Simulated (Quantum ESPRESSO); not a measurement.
# Be2C: which shell does photoemission see at 21.2 and 1486.7 eV? (PBE)

The valence band of Be2C mixes several shells. Work out by hand which one leads the spectrum's area at each photon energy.

Filled states come from the projected DOS of Quantum ESPRESSO 7.5 (PBE, plane waves); cross sections σ and asymmetry parameters β are those of free atoms in a Dirac–Hartree–Slater calculation. A shell's area is states × σ × angular factor, which is 1 + β·P₂(cos θ) for linear light, with θ = 0° from the polarisation and P₂ = 1.000.

**At 21.2 eV** (states counted from 11.2 eV below the zero; other shells add 0 to the products' sum of 25.7):

| shell | filled states a cell | cross section (Mb an electron) | β | angular factor | product | share by hand (%) | share in the simulated spectrum (%) |
| --- | --- | --- | --- | --- | --- | --- | --- |
| C 2s | 0.18 | 0.584 | 2.00 | 3.00 | 0.322 | 1 | 1 |
| C 2p | 3.51 | 2.74 | 1.32 | 2.33 | 22.3 | 87 | 87 |
| Be 2s | 0.41 | 0.697 | 2.00 | 3.00 | 0.852 | 3 | 3 |
| Be 2p | 1.94 | 0.445 | 1.57 | 2.57 | 2.22 | 9 | 9 |

**At 1486.7 eV** (states counted from 16.7 eV below the zero; other shells add 0 to the products' sum of 0.000998):

| shell | filled states a cell | cross section (Mb an electron) | β | angular factor | product | share by hand (%) | share in the simulated spectrum (%) |
| --- | --- | --- | --- | --- | --- | --- | --- |
| C 2s | 0.91 | 0.000314 | 2.00 | 3.00 | 0.000857 | 86 | 86 |
| C 2p | 3.56 | 9.78e-06 | 0.34 | 1.34 | 4.65e-05 | 5 | 5 |
| Be 2s | 0.68 | 4.58e-05 | 2.00 | 3.00 | 9.34e-05 | 9 | 9 |
| Be 2p | 2.83 | 3.37e-07 | 0.11 | 1.11 | 1.06e-06 | 0 | 0 |

C 2p leads at 21.2 eV and C 2s at 1486.7 eV. Between the two energies σ of C 2p changes by a factor 3.6e-6 and that of C 2s by 5.4e-4, so their ratio moves 150-fold in favour of the second. The simulated spectrum uses the same rule on the energy-resolved DOS, so the two share columns agree within a few points.

Only crystals where the two columns agree within 4 points and the lead is clear are worked in this form. Free-atom cross sections ignore the solid's final states, no escape depth or background enters, and the count of states a shell hangs on the projection.

Measured cost of this study's runs, whether or not they are used above (PBE, Be2C, 3 atoms, k-mesh 14×14×14, cutoff 544.2 eV), all on 4 MPI ranks of Arm Neoverse V2, shared host:

| program | run | wall time |
| --- | --- | --- |
| Quantum ESPRESSO's pw.x | SCF | 2.8 s |
| Quantum ESPRESSO's projwfc.x | projections | 1.3 s |

Each time is that of one step. Some steps read the files of earlier runs, which need not all be listed here.
